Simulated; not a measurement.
**Ga2SeS (model structure) sheet: optical absorption**

Aim: how much light one layer of Ga2SeS (model structure) absorbs, and at which energies. The cell was made here by substitution or stacking, whether or not such a phase is known.

Program: an electronic-structure code. Level of theory: DFT, PBE, plane-wave PAW, default files, scalar-relativistic, independent-particle optical response without local fields. Results are calculated unless marked as measured.

Most raw output is cut from this account.

**1. The starting structure**

The cell holds 4 atoms: 1 Se, 2 Ga and 1 S. Cell: a = 3.669 Å, b = 3.669 Å, c = 33.025 Å, α = 90.0°, β = 90.0°, γ = 60.0°. The Se of the upper face replaced by S in a single layer of GaSe. Vacuum lies along c. The height across the vacuum is the one that the program set for its solve, not the one typed.

**2. Relaxation**

Spectra hang on bond lengths, so the cell is first brought to its minimum.

This step: DFT, PBE, plane-wave PAW, default files, scalar-relativistic, relaxation.

File input.yaml:

```yaml
crystal:
  lattice:
    - [3.66890897, 0.0, 0.0]
    - [1.83445449, 3.17736837, 0.0]
    - [0.0, 0.0, 20.74487116]
  atoms:
    - { symbol: Se, position: [0.66666667, 0.66666667, 0.38882735] }
    - { symbol: Ga, position: [0.0, 0.0, 0.44290587] }
    - { symbol: Ga, position: [0.0, 0.0, 0.5570461] }
    - { symbol: S, position: [0.66666667, 0.66666667, 0.61117265] }
  periodic: [true, true, false]
kpoints:
  mp_grid: { grid: [8, 8, 1] }
scf:
  occupations: { method: fermi_dirac, width: 0.05 }
hamiltonian:
  xc: pbe
  pseudopotentials: { kind: paw }
output:
  forces: true
  stress: true
relax:
  f_tol: 0.02
  max_steps: 50
  cell: {}
```

The run is started by

```console
dft run input.yaml --threads 4 --pin off --max-ram 8192MiB --backend cpu --events-out ev --progress --plain --runs-dir out
```

It took 4.6 s on 4 threads of AMD EPYC 9R45, shared host; peak memory 0.75 GiB; 17 s of CPU time.

With the open boundary the program solves in a cell lengthened to 33.0 Å along the normal; volumes below are of that cell.

Relaxation path:

| step | energy less that of the first step (eV) | largest force component (eV/Å) | volume (Å³) |
| --- | --- | --- | --- |
| 1 | 0.0000 | 1.2127 | 384.99 |
| 2 | -0.1186 | 0.2143 | 391.78 |
| 3 | -0.1229 | 0.0490 | 395.07 |
| 4 | -0.1233 | 0.0051 | 396.13 |
| 5* | -0.1238 | 0.0050 | 396.13 |

Relaxation steps marked * repeat the geometry before them on a plane-wave basis chosen anew for their cell, so energy and pressure can jump there.

The run keeps the 6 symmetry operations that it works with, so distortions that break them were not tested.

```csv
cell as run,before,after,change
a (Å),3.669,3.722,+1.4 %
b (Å),3.669,3.722,+1.4 %
```

The atoms that moved most (Å, along periodic axes as changes of fractional coordinates times the final cell, across vacuum about the mean position):

```csv
atom,dx,dy,dz,length
Se1,0.000,0.000,-0.099,0.099
Ga3,0.000,0.000,0.095,0.095
S4,0.000,0.000,0.013,0.013
Ga2,0.000,0.000,-0.008,0.008
```

The relaxed structure:

```xyz
4
Lattice="3.7216 0.0000 0.0000 1.8608 3.2230 0.0000 0.0000 0.0000 33.0250" Properties=species:S:1:pos:R:3
Se    3.7216    2.1487    7.9670
Ga    0.0000    0.0000    9.1799
Ga    0.0000    0.0000   11.6504
S     3.7216    2.1487   12.6915
```

The relaxation ends with a largest force component of 0.0050 eV/Å.

**3. Ground state and bands**

The self-consistent density comes first; it also tells whether there is a gap, which decides the occupations and the need for a Drude term.

This step: DFT, PBE, plane-wave PAW, default files, scalar-relativistic, ground state.

File input.yaml:

```yaml
crystal:
  lattice:
    - [3.7216038207, -2.9e-09, 0.0]
    - [1.8608019129, 3.2230034501, 0.0]
    - [0.0, 0.0, 33.0250492031]
  atoms:
    - { symbol: Se, position: [0.6666666667, 0.6666666667, 0.2412400878] }
    - { symbol: Ga, position: [0.0, 0.0, 0.2779666081] }
    - { symbol: Ga, position: [0.0, 0.0, 0.3527744631] }
    - { symbol: S, position: [0.6666666667, 0.6666666667, 0.3842999654] }
  periodic: [true, true, false]
kpoints:
  mp_grid: { grid: [8, 8, 1] }
  band_path:
    path:
      - [0.0, 0.0, 0.0]
      - [0.0, -0.5, 0.0]
      - [0.33333333, -0.33333333, 0.0]
      - [0.0, 0.0, 0.0]
    npoints: 20
scf:
  occupations: { method: fermi_dirac, width: 0.05 }
  n_extra_bands: 8
hamiltonian:
  xc: pbe
  pseudopotentials: { kind: paw }
output:
  forces: true
  stress: true
  populations: true
  write_bands: true
```

Run time: 3.5 s. Hardware: 4 threads; peak memory 0.98 GiB; 13 s of CPU time.

Read-outs, printed or worked out from the files:

* free energy: -13939.6379 eV
* Fermi energy: -4.949 eV
* gap by band count: 2.028 eV
* electrons: 48
* symmetry operations: 6
* gap on the k-mesh: 2.028 eV
* gap on the path: 2.020 eV
* least direct gap on the path: 2.133 eV

There is a gap, 2.02 eV on the path, so no carriers' term is needed. The cell is left with forces up to 0.01 eV/Å after its relaxation.

Electronic bands along the path, in eV, zero at the Fermi level; v1 is the highest filled band, c1 the lowest empty one:

| point | v4 | v3 | v2 | v1 | c1 | c2 | c3 | c4 |
| --- | --- | --- | --- | --- | --- | --- | --- | --- |
| Γ | -2.22 | -1.29 | -1.29 | -1.18 | 0.96 | 2.15 | 3.88 | 3.88 |
| halfway | -3.19 | -2.84 | -2.04 | -1.20 | 1.84 | 2.10 | 4.12 | 4.34 |
| M | -3.34 | -2.80 | -2.59 | -2.28 | 1.22 | 1.48 | 3.36 | 3.69 |
| halfway | -3.83 | -3.40 | -2.62 | -2.29 | 1.80 | 2.13 | 3.70 | 4.14 |
| K | -4.51 | -3.18 | -2.50 | -2.49 | 1.64 | 2.42 | 3.75 | 4.62 |
| halfway | -3.41 | -3.09 | -2.72 | -1.26 | 2.43 | 2.56 | 3.56 | 4.48 |
| Γ | -2.22 | -1.29 | -1.29 | -1.18 | 0.96 | 2.15 | 3.88 | 3.88 |

**4. Spectrum**

The spectrum is a sum over vertical transitions between filled and empty bands at the fixed density, so many empty bands are needed.

This step: DFT, PBE, plane-wave PAW, default files, scalar-relativistic, independent-particle optical response without local fields.

input.yaml, the sections that differ from step 3:

```yaml
kpoints:
  mp_grid: { grid: [8, 8, 1] }
scf:
  occupations: { method: fixed }
output:
  optics:
    e_range: [0, 15]
    de: 0.05
    sigma: 0.1
    nscf_kmesh: { grid: [15, 15, 1] }
    bands: { spectra_wanted_up_to: 15 }
# crystal, hamiltonian: as in step 3
```

It took 28 s on 4 threads; peak memory 1.5 GiB; 1.8 min of CPU time.

Read-outs, printed or worked out from the files:

| Property | Result |
| --- | --- |
| static polarisability along x | 4.503 Å |
| onset (0.5 % absorbance, or the direct gap if higher) | 2.244 eV |
| strongest absorbance peak | 4.158 eV |
| peak absorbance | 27.73 % |
| least direct gap on the mesh | 2.133 eV |
| bands summed | 91 |
| spectra valid up to | 21.68 eV |
| program's estimate of the k-sum error in Im epsilon | 0.04 % |
| electrons in the f-sum | 18.74 |

The absorbance of the free sheet, E ∥ x or y has structure finer than the step of the table below, so its rows give means over 0.5 eV, whole bins alone (the curve runs from 0 to 15 eV). Peaks (eV: height): 4.15: 27.7, 4.65: 27.4, 6.40: 20.1.

Absorbance of the free sheet, E ∥ x or y against photon energy; means over each step:

```
photon energy (eV)  absorbance of the free sheet, E ∥ x or y (%)
               1.5                                             0
               2.0                                        0.0632
               2.5                                         0.960
               3.0                                          2.77
               3.5                                          7.46
               4.0                                          18.5
               4.5                                          23.3
               5.0                                          23.7
               5.5                                          17.9
               6.0                                          15.7
               6.5                                          18.1
               7.0                                          17.0
               7.5                                          13.8
               8.0                                          10.3
               8.5                                          8.91
               9.0                                          7.56
               9.5                                          6.93
              10.0                                          7.54
              10.5                                          6.31
              11.0                                          4.76
              11.5                                          4.31
              12.0                                          4.47
              12.5                                          3.32
              13.0                                          2.90
              13.5                                          2.44
              14.0                                          2.42
              14.5                                          2.77
```

The Im polarisability per area, E ∥ x or y has structure finer than the step of the table below, so its rows give means over 0.5 eV, whole bins alone (the curve runs from 0 to 15 eV). Peaks (eV: height): 4.15: 15.2, 4.65: 13.3.

The Im polarisability per area, E ∥ x or y by photon energy; means over each step:

photon energy (eV), Im polarisability per area, E ∥ x or y (Å) and a bar:
```
      1.5        0.0 
      2.0        0.0 
      2.5        0.6 ##
      3.0        1.5 ####
      3.5        3.6 ##########
      4.0        9.4 ##########################
      4.5       11.0 ##############################
      5.0       10.1 ############################
      5.5        6.3 #################
      6.0        4.9 #############
      6.5        5.4 ###############
      7.0        4.6 #############
      7.5        3.4 #########
      8.0        2.3 ######
      8.5        1.8 #####
      9.0        1.4 ####
      9.5        1.2 ###
     10.0        1.3 ####
     10.5        1.0 ###
     11.0        0.7 ##
     11.5        0.6 ##
     12.0        0.6 ##
     12.5        0.4 #
     13.0        0.4 #
     13.5        0.3 #
     14.0        0.3 #
     14.5        0.3 #
```

Table of Re polarisability per area, E ∥ x or y by photon energy:

photon energy (eV), Re polarisability per area, E ∥ x or y (Å) and a bar from the least value:
```
      0.0        4.5 ###############
      0.5        4.6 ###############
      1.0        4.7 ###############
      1.5        5.0 ################
      2.0        5.7 #################
      2.5        6.4 ##################
      3.0        8.5 ######################
      3.5        8.9 #######################
      4.0       13.0 ##############################
      4.5        5.8 #################
      5.0       -2.0 ###
      5.5       -2.4 ##
      6.0       -1.5 ####
      6.5       -2.5 ##
      7.0       -2.1 ###
      7.5       -3.6 
      8.0       -2.8 #
      8.5       -2.4 ##
      9.0       -2.2 ##
      9.5       -1.8 ###
     10.0       -1.8 ###
     10.5       -1.8 ###
     11.0       -1.5 ####
     11.5       -1.4 ####
     12.0       -1.2 ####
     12.5       -1.2 ####
     13.0       -1.0 #####
     13.5       -0.9 #####
     14.0       -0.8 #####
     14.5       -0.7 #####
     15.0       -0.8 #####
```

**5. Static response with local fields**

Perturbation theory gives the static response with local fields and the functional's kernel, and it needs no empty bands.

This step: DFT, PBE, plane-wave PAW, default files, scalar-relativistic, static field response by perturbation theory with local fields.

input.yaml: that of step 4 with these lines changed.

```diff
@@ -18,8 +18,2 @@
   pseudopotentials: { kind: paw }
-output:
-  optics:
-    e_range: [0, 15]
-    de: 0.05
-    sigma: 0.1
-    nscf_kmesh: { grid: [15, 15, 1] }
-    bands: { spectra_wanted_up_to: 15 }
+dielectric: {}
```

It took 22 s on 4 threads; peak memory 1.8 GiB; 80 s of CPU time.

Read-outs, printed or worked out from the files:

| Property | Result |
| --- | --- |
| static polarisability along x | 4.144 Å |

Polarisability per area with local fields (Å):

```
4.14 0.00 0.00
0.00 4.14 0.00
0.00 0.00 0.52
```

Diagonal elements. Born, by row:

| atom | Z*xx (e) | Z*yy (e) | Z*zz (e) |
| --- | --- | --- | --- |
| Se1 | -2.201 | -2.201 | -0.154 |
| Ga2 | 2.228 | 2.228 | 0.148 |
| Ga3 | 2.363 | 2.363 | 0.196 |
| S4 | -2.391 | -2.391 | -0.19 |

The principal values of the polarisability per area with local fields are 0.52, 4.14 and 4.14 Å.

**6. What came out**

```
gap on the path                                                   : 2.02 eV
least direct gap on the path                                      : 2.13 eV
static polarisability along x                                     : 4.50 Å
onset (0.5 % absorbance, or the direct gap if higher)             : 2.24 eV
strongest absorbance peak                                         : 4.16 eV
peak absorbance                                                   : 27.7 %
static polarisability along x (static response with local fields) : 4.14 Å
```

At this level (PBE, independent particles) the Ga2SeS sheet has a static in-plane polarisability of 4.50 Å (4.14 Å with local fields) and absorbs 0.5 % of green light at normal incidence. The gap is indirect (2.02 eV), so absorption without phonons can begin only at the direct gap of 2.13 eV. In the base run the highest peak of the absorbance is 27.7 % of normally incident light, at 4.16 eV (E ∥ x, up to 15 eV). With local fields and the functional's kernel the static response is 4.14 against 4.50 for independent particles (-8 %). In the base spectrum excitons and phonon-assisted transitions are missing, and so are local fields; PBE gaps are as a rule too small, which pulls the onset down and the polarisability up. In the base run ε includes the program's bounded estimate of what the bands above those summed add. In the base run the cell is 33.0 Å high, and the in-plane polarisability is (ε − 1) times that height over 4π; a run in another cell uses its own height.

[Logs are printed without paths, hosts, clocks, repeated set-up lines and the standing remarks that a program may print on its own settings, such as how far it seeks lower states.]

[Hosts, paths, dates, database ids (printed as entryN), source tags and the programs' standing remarks are cut or masked in the printed files.]
